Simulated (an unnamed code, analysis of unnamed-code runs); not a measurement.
## V_Al (−1) in a 72-atom cell of AlN (P6_3mc)

Aim: the structure, spin and electronic states of V_Al in AlN (P6_3mc) with charge −1. The model is a cell of 72 host atoms with 1 Al taken out.

Main program and level: unnamed code; plane-wave PAW DFT, PBE; relaxation and single points of a defect supercell at fixed charge in a uniform background.

In doubt: warnings of the run leave room for a lower electronic state, so energies may not be the lowest and differences between runs may mislead.

## 1. The starting structure

The cell holds 71 atoms: 35 Al and 36 N. Its edges and angles: a = 9.389 Å, b = 9.389 Å, c = 10.035 Å, α = 90.0°, β = 90.0°, γ = 120.0°. It derives from AlN (space group P6_3mc). Nearest the centre at fractional (0.444, 0.556, 0.500): N11 at 1.90 Å, N42 at 1.90 Å, N34 at 1.90 Å, N39 at 1.91 Å, Al9 at 3.09 Å, Al40 at 3.09 Å, Al33 at 3.09 Å, Al13 at 3.09 Å. The cell carries charge −1.

As a file:

```xyz
71
Lattice="9.3893 0.0000 0.0000 -4.6946 8.1313 0.0000 0.0000 0.0000 10.0348" Properties=species:S:1:pos:R:3 pbc="T T T"
Al    1.5649    0.9035    2.5049
Al    0.0000    1.8070    5.0136
N     1.5649    0.9035    4.4192
N     0.0000    1.8070    1.9104
Al    1.5649    0.9035    7.5223
Al    0.0000    1.8070   10.0310
N     1.5649    0.9035    9.4366
N     0.0000    1.8070    6.9279
Al    0.0000    3.6139    2.5049
Al   -1.5649    4.5174    5.0136
N     0.0000    3.6139    4.4192
N    -1.5649    4.5174    1.9104
Al    0.0000    3.6139    7.5223
Al   -1.5649    4.5174   10.0310
N     0.0000    3.6139    9.4366
N    -1.5649    4.5174    6.9279
Al   -1.5649    6.3244    2.5049
Al   -3.1298    7.2279    5.0136
N    -1.5649    6.3244    4.4192
N    -3.1298    7.2279    1.9104
Al   -1.5649    6.3244    7.5223
Al   -3.1298    7.2279   10.0310
N    -1.5649    6.3244    9.4366
N    -3.1298    7.2279    6.9279
Al    4.6946    0.9035    2.5049
Al    3.1298    1.8070    5.0136
N     4.6946    0.9035    4.4192
N     3.1298    1.8070    1.9104
Al    4.6946    0.9035    7.5223
Al    3.1298    1.8070   10.0310
N     4.6946    0.9035    9.4366
N     3.1298    1.8070    6.9279
Al    3.1298    3.6139    2.5049
N     3.1298    3.6139    4.4192
N     1.5649    4.5174    1.9104
Al    3.1298    3.6139    7.5223
Al    1.5649    4.5174   10.0310
N     3.1298    3.6139    9.4366
N     1.5649    4.5174    6.9279
Al    1.5649    6.3244    2.5049
Al    0.0000    7.2279    5.0136
N     1.5649    6.3244    4.4192
N     0.0000    7.2279    1.9104
Al    1.5649    6.3244    7.5223
Al    0.0000    7.2279   10.0310
N     1.5649    6.3244    9.4366
N     0.0000    7.2279    6.9279
Al    7.8244    0.9035    2.5049
Al    6.2595    1.8070    5.0136
N     7.8244    0.9035    4.4192
N     6.2595    1.8070    1.9104
Al    7.8244    0.9035    7.5223
Al    6.2595    1.8070   10.0310
N     7.8244    0.9035    9.4366
N     6.2595    1.8070    6.9279
Al    6.2595    3.6139    2.5049
Al    4.6946    4.5174    5.0136
N     6.2595    3.6139    4.4192
N     4.6946    4.5174    1.9104
Al    6.2595    3.6139    7.5223
Al    4.6946    4.5174   10.0310
N     6.2595    3.6139    9.4366
N     4.6946    4.5174    6.9279
Al    4.6946    6.3244    2.5049
Al    3.1298    7.2279    5.0136
N     4.6946    6.3244    4.4192
N     3.1298    7.2279    1.9104
Al    4.6946    6.3244    7.5223
Al    3.1298    7.2279   10.0310
N     4.6946    6.3244    9.4366
N     3.1298    7.2279    6.9279
```

Known beforehand: the electronic dielectric constant, (4.49, 4.49, 4.72), and the static one, (8.15, 8.15, 9.65), computed on the host (DFPT, PBEsol, on the r2SCAN cell), and a cell off the functional's own equilibrium shifts the ionic part.

The cell's shortest repeat is 9.4 Å.

## 2. Geometry, PBE

Each atom starts 0.05 Å or so off its site in a random direction: a symmetric start keeps its symmetry, and would miss off-centre moves and Jahn–Teller distortions. Forces are taken at the zone centre alone. The cell holds 1 electron more than the neutral one, with a uniform background that keeps it neutral on the whole.

qm1.relax_smeared/input.yaml reads:

```yaml
crystal:
  lattice:
    - [9.38927087, 9.0e-08, 0.0]
    - [-4.69463551, 8.13134706, 0.0]
    - [0.0, 0.0, 10.03480661]
  atoms:
    - { symbol: Al, position: [0.22222222, 0.11111111, 0.24961769] }
    - { symbol: Al, position: [0.11111111, 0.22222222, 0.49961769] }
    - { symbol: "N", position: [0.22222222, 0.11111111, 0.44038231] }
    - { symbol: "N", position: [0.11111111, 0.22222222, 0.19038231] }
    - { symbol: Al, position: [0.22222222, 0.11111111, 0.74961769] }
    - { symbol: Al, position: [0.11111111, 0.22222222, 0.99961769] }
    - { symbol: "N", position: [0.22222222, 0.11111111, 0.94038231] }
    - { symbol: "N", position: [0.11111111, 0.22222222, 0.69038231] }
    - { symbol: Al, position: [0.22222222, 0.44444444, 0.24961769] }
    - { symbol: Al, position: [0.11111111, 0.55555556, 0.49961769] }
    - { symbol: "N", position: [0.22222222, 0.44444444, 0.44038231] }
    - { symbol: "N", position: [0.11111111, 0.55555556, 0.19038231] }
    - { symbol: Al, position: [0.22222222, 0.44444444, 0.74961769] }
    - { symbol: Al, position: [0.11111111, 0.55555556, 0.99961769] }
    - { symbol: "N", position: [0.22222222, 0.44444444, 0.94038231] }
    - { symbol: "N", position: [0.11111111, 0.55555556, 0.69038231] }
    - { symbol: Al, position: [0.22222222, 0.77777778, 0.24961769] }
    - { symbol: Al, position: [0.11111111, 0.88888889, 0.49961769] }
    - { symbol: "N", position: [0.22222222, 0.77777778, 0.44038231] }
    - { symbol: "N", position: [0.11111111, 0.88888889, 0.19038231] }
    - { symbol: Al, position: [0.22222222, 0.77777778, 0.74961769] }
    - { symbol: Al, position: [0.11111111, 0.88888889, 0.99961769] }
    - { symbol: "N", position: [0.22222222, 0.77777778, 0.94038231] }
    - { symbol: "N", position: [0.11111111, 0.88888889, 0.69038231] }
    - { symbol: Al, position: [0.55555556, 0.11111111, 0.24961769] }
    - { symbol: Al, position: [0.44444444, 0.22222222, 0.49961769] }
    - { symbol: "N", position: [0.55555556, 0.11111111, 0.44038231] }
    - { symbol: "N", position: [0.44444444, 0.22222222, 0.19038231] }
    - { symbol: Al, position: [0.55555556, 0.11111111, 0.74961769] }
    - { symbol: Al, position: [0.44444444, 0.22222222, 0.99961769] }
    - { symbol: "N", position: [0.55555556, 0.11111111, 0.94038231] }
    - { symbol: "N", position: [0.44444444, 0.22222222, 0.69038231] }
    - { symbol: Al, position: [0.55555556, 0.44444444, 0.24961769] }
    - { symbol: "N", position: [0.55555556, 0.44444444, 0.44038231] }
    - { symbol: "N", position: [0.44444444, 0.55555556, 0.19038231] }
    - { symbol: Al, position: [0.55555556, 0.44444444, 0.74961769] }
    - { symbol: Al, position: [0.44444444, 0.55555556, 0.99961769] }
    - { symbol: "N", position: [0.55555556, 0.44444444, 0.94038231] }
    - { symbol: "N", position: [0.44444444, 0.55555556, 0.69038231] }
    - { symbol: Al, position: [0.55555556, 0.77777778, 0.24961769] }
    - { symbol: Al, position: [0.44444444, 0.88888889, 0.49961769] }
    - { symbol: "N", position: [0.55555556, 0.77777778, 0.44038231] }
    - { symbol: "N", position: [0.44444444, 0.88888889, 0.19038231] }
    - { symbol: Al, position: [0.55555556, 0.77777778, 0.74961769] }
    - { symbol: Al, position: [0.44444444, 0.88888889, 0.99961769] }
    - { symbol: "N", position: [0.55555556, 0.77777778, 0.94038231] }
    - { symbol: "N", position: [0.44444444, 0.88888889, 0.69038231] }
    - { symbol: Al, position: [0.88888889, 0.11111111, 0.24961769] }
    - { symbol: Al, position: [0.77777778, 0.22222222, 0.49961769] }
    - { symbol: "N", position: [0.88888889, 0.11111111, 0.44038231] }
    - { symbol: "N", position: [0.77777778, 0.22222222, 0.19038231] }
    - { symbol: Al, position: [0.88888889, 0.11111111, 0.74961769] }
    - { symbol: Al, position: [0.77777778, 0.22222222, 0.99961769] }
    - { symbol: "N", position: [0.88888889, 0.11111111, 0.94038231] }
    - { symbol: "N", position: [0.77777778, 0.22222222, 0.69038231] }
    - { symbol: Al, position: [0.88888889, 0.44444444, 0.24961769] }
    - { symbol: Al, position: [0.77777778, 0.55555556, 0.49961769] }
    - { symbol: "N", position: [0.88888889, 0.44444444, 0.44038231] }
    - { symbol: "N", position: [0.77777778, 0.55555556, 0.19038231] }
    - { symbol: Al, position: [0.88888889, 0.44444444, 0.74961769] }
    - { symbol: Al, position: [0.77777778, 0.55555556, 0.99961769] }
    - { symbol: "N", position: [0.88888889, 0.44444444, 0.94038231] }
    - { symbol: "N", position: [0.77777778, 0.55555556, 0.69038231] }
    - { symbol: Al, position: [0.88888889, 0.77777778, 0.24961769] }
    - { symbol: Al, position: [0.77777778, 0.88888889, 0.49961769] }
    - { symbol: "N", position: [0.88888889, 0.77777778, 0.44038231] }
    - { symbol: "N", position: [0.77777778, 0.88888889, 0.19038231] }
    - { symbol: Al, position: [0.88888889, 0.77777778, 0.74961769] }
    - { symbol: Al, position: [0.77777778, 0.88888889, 0.99961769] }
    - { symbol: "N", position: [0.88888889, 0.77777778, 0.94038231] }
    - { symbol: "N", position: [0.77777778, 0.88888889, 0.69038231] }
  host:
    repeats: [3, 3, 2]
    atoms:
      - { symbol: Al, position: [0.66666667, 0.33333333, 0.49923537] }
      - { symbol: Al, position: [0.33333333, 0.66666667, 0.99923537] }
      - { symbol: "N", position: [0.66666667, 0.33333333, 0.88076463] }
      - { symbol: "N", position: [0.33333333, 0.66666667, 0.38076463] }
total_charge: -1
basis:
  ecutwfc: 420
  xc_grid: 2
hamiltonian:
  xc: pbe
  pseudopotentials: { kind: paw, paw: { folder: soft_1 } }
kpoints:
  mp_grid: { grid: [1, 1, 1] }
scf:
  occupations: { method: fermi_dirac, width: 0.01 }
  max_iter: 60
output:
  forces: true
  charged_corrections:
    epsilon: [4.49, 4.49, 4.72]
    static_epsilon: [8.15, 8.15, 9.65]
    defect_position: [0.444444, 0.555556, 0.499618]
relax:
  f_tol: 0.01
  max_steps: 80
  random_displacement: { amplitude: 0.05, seed: 5762 }
checkpoint:
  write: "../qm1.relax_smeared.run"
  compress: false
  write_wavefunctions: true
  write_every: 100000
```

The run is started by

```
dft run input.yaml --threads 4 --pin off --max-ram 7536MiB --backend cpu --events-out ev --progress --plain --runs-dir out
```

Numbers of over 12 decimals in the logs are rounded to 6 here.

What it wrote:

```text
[... repeated set-up lines and file paths are left out, and long positions are rounded to six places ...]
Engine: dft, aarch64-unknown-linux-gnu
Pseudopotentials: kind: paw
Pseudopotential: Al, paw, valence charge 3, recommended cutoff 420 eV (normal), soft_1/Al.paw
Pseudopotential: N, paw, valence charge 5, recommended cutoff 420 eV (normal), soft_1/N.paw
Functional definition: PBE
  parameter kappa = 0.804
  parameter beta = 0.066725
  exchange = pbe_x(kappa = kappa, mu = beta*pi^2/3)
  correlation = pbe_c(beta = beta)
Crystal: 71 atoms, lattice volume = 766.132 Å³
Basis set: ecut = 420 eV, 14913 PW (Γ), exchange–correlation on 128×128×144 points (8 copies of the dense FFT grid, shifted against one another)
Bands: 214, of which v1, the nominal top of the filled ones, is band 143 counted from 1 (142 counted from 0)
Symmetry: 1 space group operations
k-points: 1
Non-local potential: Al, projectors of the file, l = 0: 2, l = 1: 2, l = 2: 1
Non-local potential: N, projectors of the file, l = 0: 2, l = 1: 2, l = 2: 1
PAW form: soft (Blöchl's): semilocal exchange-correlation on the pseudo side does not see the compensation charge
PAW one-centre angular grid: Al, 110 points (default); XC on 64 Gauss nodes
PAW one-centre angular grid: N, 110 points (default); XC on 64 Gauss nodes
Initial density: superposition of atomic densities (chi_scale 0.1, normalization cell, long waves kept (reshape's long-wave potential 0.17 eV rms))
Initial wavefunctions: pseudopotential atomic-orbital guess
Functional: x = pbe(κ = 0.804, μ = 0.219515), c = pbe(β = 0.066725)
SCF iter   1: F=—  HF=-32760.824317 eV  |F-HF|=—  |Δ(HF+E_count)|=         —  Δρ=1.33e-1  dr2=1.67e2  ethr=3.10e-3  ⟨swp⟩=6.0  Hψ=947  notcnv=0  defer=4
preconditioner: auto → Resta (q_TF=auto, 2.315 Å⁻¹)  ε∞=3.7  [insulator: Δε(μ)=0.191 eV  Ē_g=13.818 eV  σ=0.010 eV  W_gap=1.00  n_scr=156 (ndim 8)  ℏωp=22.7 eV  f_vac=0.000  D(μ)=0.03/eV (n_scr^D=0)  ε∞_Penn≈3.7]
SCF iter   2: F=—  HF=-32719.527409 eV  |F-HF|=—  |Δ(HF+E_count)|=    4.13e1  Δρ=5.82e-2  dr2=3.23e1  ethr=3.10e-3  ⟨swp⟩=3.0  Hψ=402  notcnv=0  defer=63
SCF iter   3: F=—  HF=-32715.436322 eV  |F-HF|=—  |Δ(HF+E_count)|=    4.09e0  Δρ=3.97e-2  dr2=1.39e1  ethr=3.10e-3  ⟨swp⟩=4.0  Hψ=311  notcnv=0  defer=63
SCF iter   4: F=—  HF=-32713.363085 eV  |F-HF|=—  |Δ(HF+E_count)|=    2.07e0  Δρ=2.22e-2  dr2=4.99e0  ethr=3.10e-3  ⟨swp⟩=2.0  Hψ=254  notcnv=0  defer=64
SCF iter   5: F=—  HF=-32714.496725 eV  |F-HF|=—  |Δ(HF+E_count)|=    1.13e0  Δρ=3.14e-2  dr2=1.19e1  ethr=1.75e-3  ⟨swp⟩=2.0  Hψ=262  notcnv=0  defer=65  recentre
SCF iter   6: F=—  HF=-32713.096920 eV  |F-HF|=—  |Δ(HF+E_count)|=    1.40e0  Δρ=1.88e-2  dr2=4.44e0  ethr=1.75e-3  ⟨swp⟩=2.0  Hψ=257  notcnv=0  defer=63
SCF iter   7: F=—  HF=-32713.317454 eV  |F-HF|=—  |Δ(HF+E_count)|=   2.21e-1  Δρ=2.57e-2  dr2=7.41e0  ethr=1.55e-3  ⟨swp⟩=1.0  Hψ=151  notcnv=0  defer=63
SCF iter   8: F=—  HF=-32713.163421 eV  |F-HF|=—  |Δ(HF+E_count)|=   1.54e-1  Δρ=2.52e-2  dr2=8.97e0  ethr=1.55e-3  ⟨swp⟩=1.0  Hψ=151  notcnv=0  defer=63
SCF iter   9: F=—  HF=-32713.210683 eV  |F-HF|=—  |Δ(HF+E_count)|=   4.73e-2  Δρ=2.63e-2  dr2=9.46e0  ethr=1.55e-3  ⟨swp⟩=1.0  Hψ=247  notcnv=0  defer=63
SCF iter  10: F=—  HF=-32713.293865 eV  |F-HF|=—  |Δ(HF+E_count)|=   8.32e-2  Δρ=1.86e-2  dr2=4.05e0  ethr=1.55e-3  ⟨swp⟩=2.0  Hψ=152  notcnv=0  defer=63
SCF iter  11: F=—  HF=-32713.128138 eV  |F-HF|=—  |Δ(HF+E_count)|=   1.66e-1  Δρ=2.33e-2  dr2=7.28e0  ethr=1.42e-3  ⟨swp⟩=1.0  Hψ=247  notcnv=0  defer=63
SCF iter  12: F=—  HF=-32713.215516 eV  |F-HF|=—  |Δ(HF+E_count)|=   8.74e-2  Δρ=2.58e-2  dr2=8.93e0  ethr=1.42e-3  ⟨swp⟩=1.0  Hψ=151  notcnv=0  defer=63
SCF iter  13: F=—  HF=-32713.420448 eV  |F-HF|=—  |Δ(HF+E_count)|=   2.05e-1  Δρ=2.80e-2  dr2=1.01e1  ethr=1.42e-3  ⟨swp⟩=1.0  Hψ=151  notcnv=0  defer=63
SCF iter  14: F=—  HF=-32713.219322 eV  |F-HF|=—  |Δ(HF+E_count)|=   2.01e-1  Δρ=2.51e-2  dr2=8.31e0  ethr=1.42e-3  ⟨swp⟩=1.0  Hψ=151  notcnv=0  defer=63
SCF iter  15: F=—  HF=-32713.122162 eV  |F-HF|=—  |Δ(HF+E_count)|=   9.72e-2  Δρ=2.13e-2  dr2=5.95e0  ethr=1.42e-3  ⟨swp⟩=1.0  Hψ=247  notcnv=0  defer=63
SCF iter  16: F=—  HF=-32713.137753 eV  |F-HF|=—  |Δ(HF+E_count)|=   1.56e-2  Δρ=2.13e-2  dr2=6.05e0  ethr=1.42e-3  ⟨swp⟩=1.0  Hψ=151  notcnv=0  defer=63
SCF iter  17: F=—  HF=-32713.167524 eV  |F-HF|=—  |Δ(HF+E_count)|=   2.98e-2  Δρ=2.50e-2  dr2=8.49e0  ethr=1.42e-3  ⟨swp⟩=1.0  Hψ=151  notcnv=0  defer=63
SCF iter  18: F=—  HF=-32713.616746 eV  |F-HF|=—  |Δ(HF+E_count)|=   4.49e-1  Δρ=2.90e-2  dr2=9.93e0  ethr=1.42e-3  ⟨swp⟩=2.0  Hψ=153  notcnv=0  defer=63
SCF iter  19: F=—  HF=-32713.307482 eV  |F-HF|=—  |Δ(HF+E_count)|=   3.09e-1  Δρ=2.44e-2  dr2=6.55e0  ethr=1.42e-3  ⟨swp⟩=2.0  Hψ=248  notcnv=0  defer=63
SCF iter  20: F=—  HF=-32713.590508 eV  |F-HF|=—  |Δ(HF+E_count)|=   2.83e-1  Δρ=2.25e-2  dr2=5.28e0  ethr=1.42e-3  ⟨swp⟩=2.0  Hψ=152  notcnv=0  defer=63
SCF iter  21: F=—  HF=-32713.078789 eV  |F-HF|=—  |Δ(HF+E_count)|=   5.12e-1  Δρ=1.17e-2  dr2=1.42e0  ethr=1.42e-3  ⟨swp⟩=2.0  Hψ=154  notcnv=0  defer=63
SCF iter  22: F=—  HF=-32713.029669 eV  |F-HF|=—  |Δ(HF+E_count)|=   4.91e-2  Δρ=1.87e-2  dr2=4.02e0  ethr=4.96e-4  ⟨swp⟩=2.0  Hψ=249  notcnv=0  defer=63  recentre
[...]
SCF iter  38: F=-32712.974996 eV  HF=-32712.974996 eV  |F-HF|=4.58e-7  |Δ(HF+E_count)|=   6.87e-7  Δρ=6.39e-6  dr2=5.11e-7  ethr=8.74e-10  ⟨swp⟩=2.0  Hψ=544  notcnv=0
SCF iter  39: F=-32712.974996 eV  HF=-32712.974996 eV  |F-HF|=4.60e-7  |Δ(HF+E_count)|=    0.00e0  Δρ=6.40e-6  dr2=5.13e-7  ethr=1.79e-10  ⟨swp⟩=1.0  Hψ=544  notcnv=0
SCF 1 converged in 39 iterations: F = -32712.974996 eV  dr2 = 5.13e-7
  greatest PAW one-centre occupation: 0.797 electrons in one spin orbital (limit 2), on the N atom at site 33 (counted from 0), in its partial waves of l = 0
relax step   1: F+E_penalty+E_count = -32712.97499594 eV  Δ(F+E_penalty+E_count) = +0.000e0 eV  max|allowed force component| = 2.673e0 eV/Å  Δτ_max = 0.0000 Å  (39 SCF iters, dr2 threshold 2.50e-6 eV, accepted)
[...]
relax step   2: F+E_penalty+E_count = -32715.11311472 eV  Δ(F+E_penalty+E_count) = -2.138e0 eV  max|allowed force component| = 1.241e0 eV/Å  Δτ_max = 0.1652 Å  (19 SCF iters, dr2 threshold 1.00e-4 eV, accepted)
relax step   3: F+E_penalty+E_count = -32715.95223746 eV  Δ(F+E_penalty+E_count) = -8.391e-1 eV  max|allowed force component| = 1.466e-1 eV/Å  Δτ_max = 0.1783 Å  (17 SCF iters, dr2 threshold 9.62e-5 eV, accepted)
relax step   4: F+E_penalty+E_count = -32715.96282440 eV  Δ(F+E_penalty+E_count) = -1.059e-2 eV  max|allowed force component| = 6.841e-2 eV/Å  Δτ_max = 0.0324 Å  (18 SCF iters, dr2 threshold 1.34e-6 eV, accepted)
relax step   5: F+E_penalty+E_count = -32715.96356805 eV  Δ(F+E_penalty+E_count) = -7.436e-4 eV  max|allowed force component| = 4.149e-2 eV/Å  Δτ_max = 0.0113 Å  (16 SCF iters, dr2 threshold 2.93e-7 eV, accepted)
relax step   6: F+E_penalty+E_count = -32715.96376619 eV  Δ(F+E_penalty+E_count) = -1.981e-4 eV  max|allowed force component| = 5.162e-3 eV/Å  Δτ_max = 0.0048 Å  (14 SCF iters, dr2 threshold 3.75e-7 eV, accepted)
[...]
relax step   7: F+E_penalty+E_count = -32715.96376626 eV  Δ(F+E_penalty+E_count) = -6.706e-8 eV  max|allowed force component| = 4.954e-3 eV/Å  Δτ_max = 0.0000 Å  (6 SCF iters, accepted)
NSCF: frozen V_eff on 1 k-points
the band table was solved once a step of the walk had ended and its energy, with any forces and stress, was formed, with the checks that follow a solve (1128 applications of the Hamiltonian). They found nothing against the state; [...]
SCF converged after 6 iterations
Free energy (F): -32715.963766 eV
Harris-Foulkes:  -32715.963766 eV  (|F-HF|=2.92e-8)
Internal energy: -32715.927565 eV  (E = F + TS)
E sigma→0 (E₀):  -32715.945666 eV
Entropy (-TS):   -0.036201 eV (-0.510 meV/atom)
Fermi energy:    7.360910 eV
--- Per-component energies (eV) ---
  E_band       = 440.722658
  E_kinetic    = 5611.110343
  E_local      = -7874.300311  (includes V_loc(G=0)·N_el)
  E_nonlocal   = 1591.439064
  E_hartree    = 2897.023934
  E_xc         = -3526.304905
  E_vxc        = -3819.628801  (∫ρ·V_xc dr)
  E_paw        = -21051.929589  (= ΣΔE_a)
  E_vpaw       = -861.977246  (= ΣTr[D̂ρ^β])
  E_aug_tail   = 0.031328  (compensation charges beyond the density's cutoff)
  E_ewald      = -10362.997430
  E_smearing   = -0.036201  (= −TS)
  E_closure    = 0.000000  (closes the sum)
  E_deformation_potential = -16.528726  (in the stress; not in F)
  Σ components = -32715.963766   (vs F -32715.963766, Δ=0.00e0)
--- Forces (eV/Å), atoms counted from 1 ---
  atom   1  Al     0.00036158     0.00096437     0.00061602
  atom   2  Al     0.00328605    -0.00087763     0.00226317
  [... 6 atoms left out ...]
  atom   9  Al     0.00241248     0.00016031    -0.00066343
  [... 1 atom left out ...]
  atom  11  N     -0.00183973    -0.00132932    -0.00373973
  [... 1 atom left out ...]
  atom  13  Al    -0.00273741    -0.00199892     0.00238758
  [... 19 atoms left out ...]
  atom  33  Al    -0.00384487    -0.00031869    -0.00418655
  atom  34  N      0.00260499     0.00109884     0.00092115
  [... 1 atom left out ...]
  atom  36  Al     0.00280919    -0.00373184     0.00144935
  [... 2 atoms left out ...]
  atom  39  N      0.00128306     0.00055723    -0.00359820
  atom  40  Al    -0.00181925    -0.00316372    -0.00138706
  [... 1 atom left out ...]
  atom  42  N      0.00205924     0.00131020     0.00086665
  [... 1 atom left out ...]
  atom  44  Al    -0.00102696     0.00429599     0.00030587
  [... 27 atoms left out ...]
  max |Σ_I F_I| component: 1.83e-4 eV/Å
--- Charged-cell corrections in eV (Makov–Payne, q = -1.000 e, ε = [8.150, 8.150, 9.650]) ---
  F (periodic)     = -32715.963766  (uncorrected; the corrections below are reported, never added to it)
  E_corr1          = +0.260789  (monopole, q²α_M/2ε̄L, of the cell on which ε is isotropic)
  F Makov-Payne    = -32715.702977  (F + E_corr1; no measured alignment; for a localised charge, not one spread in a band: unchecked)
  no potential alignment in this run, which stands beside a crystal: run the host's input off dft write-host-input, and read the two finished runs by dft place-levels (neither reads a slab, a wire or a sheet, whose cell leaves a vacuum)
--- Band table (eV) ---
  k-point 0: bands = ["-8.3660", "-7.5115", "-7.5031", "-7.2442", [... 206 left out ...] "17.1063", "17.1065", "17.1562", "17.2953"]
--- Relaxed structure (7 steps of the walk, 7 accepted, 0 SCFs on fresh bases) ---
  F+E_penalty+E_count = -32715.96376626 eV   max|allowed force component| = 4.954e-3 eV/Å
  atoms:
    - { symbol: Al, position: [0.221407, 0.111166, 0.249935] }
    - { symbol: Al, position: [0.112177, 0.222691, 0.501268] }
    [... 6 atoms left out ...]
    - { symbol: Al, position: [0.222252, 0.444808, 0.248535] }
    [... 1 atom left out ...]
    - { symbol: N, position: [0.195340, 0.431337, 0.433075] }
    [... 1 atom left out ...]
    - { symbol: Al, position: [0.221992, 0.444661, 0.750416] }
    [... 19 atoms left out ...]
    - { symbol: Al, position: [0.554259, 0.444769, 0.248444] }
    - { symbol: N, position: [0.567694, 0.431222, 0.432922] }
    [... 1 atom left out ...]
    - { symbol: Al, position: [0.554250, 0.444684, 0.750419] }
    [... 2 atoms left out ...]
    - { symbol: N, position: [0.443456, 0.555389, 0.721523] }
    - { symbol: Al, position: [0.554272, 0.776865, 0.248395] }
    [... 1 atom left out ...]
    - { symbol: N, position: [0.567734, 0.803880, 0.432869] }
    [... 1 atom left out ...]
    - { symbol: Al, position: [0.554249, 0.776896, 0.750423] }
    [... 27 atoms left out ...]
```

Run time: 2.3 min. Hardware: 4 threads of Arm Neoverse N1, shared host; peak memory 0.88 GiB; 8.3 min of CPU time.

(Part 1 of 2 ends here.)

[Logs are printed without paths, hosts, clocks, repeated set-up lines and the standing remarks that a program may print on its own settings, such as how far it seeks lower states.]

[Hosts, paths, dates, database ids (printed as entryN), source tags and the programs' standing remarks are cut or masked in the printed files.]

[A defect's name tells the site on which it was built; relaxed atoms can leave that site.]

[For some hosts the program warned that the k-mesh of the response run may be too coarse for force constants and the static dielectric constant; such warnings are not shown here.]
